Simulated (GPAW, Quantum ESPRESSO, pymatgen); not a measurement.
# Which functional reproduces the cell of MgB2?

A determination of MgB2 (J. Appl. Chem. USSR, engl. trans. 44 970 1971; from the Crystallography Open Database) has the symmetry P6/mmm by its coordinates and, in the standard setting, a = 3.0850 Å, c = 3.5230 Å; the temperature isn't stated. No second independent entry passed a screen for date, conditions and known doubts. An edge of 3.085 Å at 300 K is reported in arxiv:1208.1684. The runs start from another database entry of the same phase, not among these (a = 3.0823 Å, c = 3.5146 Å). The calculations give a static lattice, without the thermal and zero-point expansion that the measured cell holds, so a cell somewhat smaller than measured can be the better one. The base settings aren't converged: a denser mesh moves the PBE edges by up to 0.17 %. How near does each level of theory come, and at what cost?

Program: Quantum ESPRESSO 7.5. Level of theory: plane-wave DFT, scalar-relativistic, without spin-orbit coupling; levels PBE, PBEsol, LDA, vdW-DF-cx, rVV10 and rev-vdW-DF2, program as each step says. Results are calculated unless marked as measured.

Report form: the programs' logs are mostly left out.

### 1. The structure

Symmetry: P6/mmm, No. 191, hexagonal system. Conventional cell: a = 3.082 Å, b = 3.082 Å, c = 3.515 Å, α = 90.00°, β = 90.00°, γ = 120.00°. Nearest to Mg lie 12 B at 2.50 Å. Nearest to B lie 3 B at 1.78 Å and 6 Mg at 2.50 Å. Farther neighbours are not listed.

### 2. PBE, the base run (Quantum ESPRESSO, GBRV 1.5 ultrasoft)

PBE is the base level; it sets the cell against which the other runs are read. The cutoff is 544 eV.

pw.in

```
&control
  calculation = 'vc-relax'
  pseudo_dir = './'
  outdir = './tmp'
  disk_io = 'none'
  tstress = .true.
  tprnfor = .true.
  forc_conv_thr = 3.89e-04
  etot_conv_thr = 1.0e-4
  nstep = 60
/
&system
  ibrav = 0
  nat = 3
  ntyp = 2
  ecutwfc = 40
  ecutrho = 240
  occupations = 'smearing'
  smearing = 'fd'
  degauss = 0.00367
/
&electrons
  conv_thr = 1.5e-08
  mixing_beta = 0.4
  electron_maxstep = 120
/
&ions
/
&cell
  press_conv_thr = 0.15
/
ATOMIC_SPECIES
  Mg 24.305 mg_pbe_v1.4.uspp.F.UPF
  B 10.810 b_pbe_v1.4.uspp.F.UPF
CELL_PARAMETERS angstrom
  3.08230000 0.00000000 0.00000000
  -1.54115000 2.66935010 0.00000000
  0.00000000 0.00000000 3.51461000
ATOMIC_POSITIONS crystal
  Mg 0.00000000 0.00000000 0.00000000
  B 0.33333333 0.66666667 0.50000000
  B 0.66666667 0.33333333 0.50000000
K_POINTS automatic
  12 12 9 0 0 0
```

Command:

```bash
> OMP_NUM_THREADS=1 mpirun -n 4 pw.x -nk 4 -in pw.in > pw.x.log
```

Run time: 17 s. Hardware: 4 MPI ranks of Arm Neoverse V1, shared host; peak memory 0.27 GiB.

Step by step:

```tsv
step	energy less that of the first step (eV)	largest force (eV/Å)	volume (Å³)
1	0.0000	0.0000	28.92
2	-0.0003	0.0000	28.83
3	-0.0003	0.0000	28.82
4	-0.0003	0.0000	28.81
5	-0.0003	0.0000	28.81
6	-0.0003	0.0000	28.81
```

```tsv
conventional cell, symmetrised	before	after	change
a (Å)	3.082	3.076	-0.2 %
b (Å)	3.082	3.076	-0.2 %
c (Å)	3.515	3.516	+0.0 %
volume (Å³/atom)	9.64	9.60	-0.4 %
```

The relaxed structure:

```xyz
3
Lattice="3.0762 0.0000 0.0000 -1.5381 2.6641 0.0000 0.0000 0.0000 3.5160" Properties=species:S:1:pos:R:3 pbc="T T T"
Mg    0.0000    0.0000    0.0000
B     0.0000    1.7761    1.7580
B     1.5381    0.8880    1.7580
```

Quantum ESPRESSO ends a cell relaxation with one calculation on a basis chosen anew, whose energy isn't comparable with those of the walk. The program keeps the symmetry of the start, so no distortion to lower symmetry was tested.

Conventional cell: a = 3.0762 Å (-0.28 %), c = 3.5160 Å (-0.20 %); volume 9.605 Å³ an atom.

PBE: volume error -0.8 %.

### 3. PBEsol

PBEsol weakens the gradient correction of PBE to suit densely packed solids, so it should fall between LDA and PBE.

Edit pw.in of step 2 so:

```diff
@@ -32,4 +32,4 @@
 ATOMIC_SPECIES
-  Mg 24.305 mg_pbe_v1.4.uspp.F.UPF
-  B 10.810 b_pbe_v1.4.uspp.F.UPF
+  Mg 24.305 mg_pbesol_v1.4.uspp.F.UPF
+  B 10.810 b_pbesol_v1.4.uspp.F.UPF
 CELL_PARAMETERS angstrom
```

Run time: 19 s. Hardware: 4 MPI ranks; peak memory 0.27 GiB; 75 s of CPU time.

Conventional cell: a = 3.0671 Å (-0.58 %), c = 3.4893 Å (-0.96 %); volume 9.476 Å³ an atom.

PBEsol: volume error -2.1 %, against -0.8 % for PBE; the edges move by 0.76 % at most.

### 4. LDA

LDA binds too strongly as a rule, so it should give a small cell.

Edit pw.in of step 3 so:

```diff
@@ -32,4 +32,4 @@
 ATOMIC_SPECIES
-  Mg 24.305 mg_pbesol_v1.4.uspp.F.UPF
-  B 10.810 b_pbesol_v1.4.uspp.F.UPF
+  Mg 24.305 mg_lda_v1.4.uspp.F.UPF
+  B 10.810 b_lda_v1.4.uspp.F.UPF
 CELL_PARAMETERS angstrom
```

It took 20 s on 4 MPI ranks; peak memory 0.26 GiB; 78 s of CPU time.

Conventional cell: a = 3.0415 Å (-1.41 %), c = 3.4475 Å (-2.14 %); volume 9.206 Å³ an atom.

LDA: volume error -4.9 %, against -0.8 % for PBE; the edges move by 1.95 % at most.

### 5. vdW-DF-cx

vdW-DF-cx is a nonlocal functional that holds dispersion in the density itself; it runs on the PBE potentials.

Edit pw.in of step 4 so:

```diff
@@ -20,2 +20,3 @@
   degauss = 0.00367
+  input_dft = 'vdw-df-cx'
 /
@@ -32,4 +33,4 @@
 ATOMIC_SPECIES
-  Mg 24.305 mg_lda_v1.4.uspp.F.UPF
-  B 10.810 b_lda_v1.4.uspp.F.UPF
+  Mg 24.305 mg_pbe_v1.4.uspp.F.UPF
+  B 10.810 b_pbe_v1.4.uspp.F.UPF
 CELL_PARAMETERS angstrom
```

Run time: 39 s. Hardware: 4 MPI ranks; peak memory 0.34 GiB.

Conventional cell: a = 3.0716 Å (-0.43 %), c = 3.4995 Å (-0.67 %); volume 9.531 Å³ an atom.

vdW-DF-cx: volume error -1.5 %, against -0.8 % for PBE; the edges move by 0.47 % at most.

### 6. PBE, fixed cell

Holding the starting cell shows how hard the functional pushes on it.

Edit pw.in of step 5 so:

```diff
@@ -1,3 +1,3 @@
 &control
-  calculation = 'vc-relax'
+  calculation = 'relax'
   pseudo_dir = './'
@@ -20,3 +20,2 @@
   degauss = 0.00367
-  input_dft = 'vdw-df-cx'
 /
@@ -28,5 +27,2 @@
 &ions
-/
-&cell
-  press_conv_thr = 0.15
 /
```

The job ended after 4.9 s (4 MPI ranks; peak memory 0.25 GiB).

Fixed cell: the pressure is -0.6 GPa, so this level wants a smaller cell.

### 7. rVV10

rVV10 joins a stiff exchange to a nonlocal correlation term; it runs on the PBE potentials.

Edit pw.in of step 6 so:

```diff
@@ -1,3 +1,3 @@
 &control
-  calculation = 'relax'
+  calculation = 'vc-relax'
   pseudo_dir = './'
@@ -20,2 +20,3 @@
   degauss = 0.00367
+  input_dft = 'rvv10'
 /
@@ -27,2 +28,5 @@
 &ions
+/
+&cell
+  press_conv_thr = 0.15
 /
```

It took 19 s on 4 MPI ranks; peak memory 0.33 GiB; 71 s of CPU time.

Conventional cell: a = 3.0820 Å (-0.10 %), c = 3.5150 Å (-0.23 %); volume 9.638 Å³ an atom.

rVV10: volume error -0.4 %, against -0.8 % for PBE; the edges move by 0.19 % at most.

### 8. rev-vdW-DF2

rev-vdW-DF2 pairs the second vdW-DF kernel with a softer exchange; it runs on the PBE potentials.

Edit pw.in of step 7 so:

```diff
@@ -20,3 +20,3 @@
   degauss = 0.00367
-  input_dft = 'rvv10'
+  input_dft = 'vdw-df2-b86r'
 /
```

Elapsed: 38 s, on 4 MPI ranks; peak memory 0.33 GiB; 2.6 min of CPU time.

Conventional cell: a = 3.0721 Å (-0.42 %), c = 3.5004 Å (-0.64 %); volume 9.536 Å³ an atom.

rev-vdW-DF2: volume error -1.5 %, against -0.8 % for PBE; the edges move by 0.44 % at most.

### 9. PBE (QE, PseudoDojo)

Quantum ESPRESSO runs PBE again with another set of potentials, PseudoDojo 0.4.1 norm-conserving, and a cutoff of 1143 eV that wasn't tested.

Edit pw.in of step 8 so:

```diff
@@ -15,4 +15,4 @@
   ntyp = 2
-  ecutwfc = 40
-  ecutrho = 240
+  ecutwfc = 84
+  ecutrho = 336
   occupations = 'smearing'
@@ -20,3 +20,2 @@
   degauss = 0.00367
-  input_dft = 'vdw-df2-b86r'
 /
@@ -33,4 +32,4 @@
 ATOMIC_SPECIES
-  Mg 24.305 mg_pbe_v1.4.uspp.F.UPF
-  B 10.810 b_pbe_v1.4.uspp.F.UPF
+  Mg 24.305 Mg.upf
+  B 10.810 B.upf
 CELL_PARAMETERS angstrom
```

Wall time 41 s (4 MPI ranks); peak memory 0.27 GiB; 2.7 min of CPU time.

Conventional cell: a = 3.0770 Å (-0.26 %), c = 3.5183 Å (-0.13 %); volume 9.616 Å³ an atom.

PBE (QE, PseudoDojo): volume error -0.7 %, against -0.8 % for PBE; the edges move by 0.07 % at most.

### 10. Side by side

```tsv
run	Δa (%)	Δc (%)	c/a	ΔV (%)	wall time
PBE	-0.28	-0.20	1.1430	-0.8	17 s
PBEsol	-0.58	-0.96	1.1376	-2.1	19 s
LDA	-1.41	-2.14	1.1335	-4.9	20 s
vdW-DF-cx	-0.43	-0.67	1.1393	-1.5	39 s
rVV10	-0.10	-0.23	1.1405	-0.4	19 s
rev-vdW-DF2	-0.42	-0.64	1.1394	-1.5	38 s
PBE (QE, PseudoDojo)	-0.26	-0.13	1.1435	-0.7	41 s
```

The measured c/a is 1.1420. Quantum ESPRESSO times are on 4 MPI ranks of Arm Neoverse V1, shared host.

### 11. What came out

```
measured volume                            : 9.679 Å³ an atom
range over the levels shown, base settings : -4.9 to -0.4 %
a, rVV10                                   : 3.0820 Å (measured 3.0850 Å)
c, rVV10                                   : 3.5150 Å (measured 3.5230 Å)
```

**Reading.** Among the levels shown here at base settings, second runs of a level in another program or with other potentials apart, nearest the measured volume is rVV10 (-0.4 %) and furthest LDA (-4.9 %). Thermal and zero-point motion add to the measured volume, from a few tenths of a percent in stiff or open networks to a few percent in soft salts, soft metals and crystals of the lightest elements, and a static lattice lacks it, so the fair target lies somewhat below the measured value, by an amount that wasn't calculated. The order among levels that lie close together is therefore not settled, and convergence was looked at for the base level at most. Even PBE lies below the measured volume. PBE (QE, PseudoDojo) lands +0.1 points from the PBE run with GBRV potentials; its own cutoff and mesh weren't tested. A further PBE run with a denser mesh moved an edge by 0.17 % and the volume by +0.1 %, so the base settings aren't converged to better than that, and agreement or rank within it isn't safe. Among the Quantum ESPRESSO levels shown, wall times run from 17 s (PBE) to 39 s (vdW-DF-cx); they depend on the number of relaxation steps and on a shared host as well as on the functional. The series held 11 more runs that this account leaves out, of which 2 used unsound settings on purpose. Further levels at base settings are among them, so «nearest», «furthest» and the ranges hold for the levels shown alone.

[Logs are printed without paths, hosts, clocks, repeated set-up lines and the standing remarks that a program may print on its own settings, such as how far it seeks lower states.]

[Hosts, paths, dates, database ids (printed as entryN), source tags and the programs' standing remarks are cut or masked in the printed files.]

[Quantum ESPRESSO's closing line is left out.]
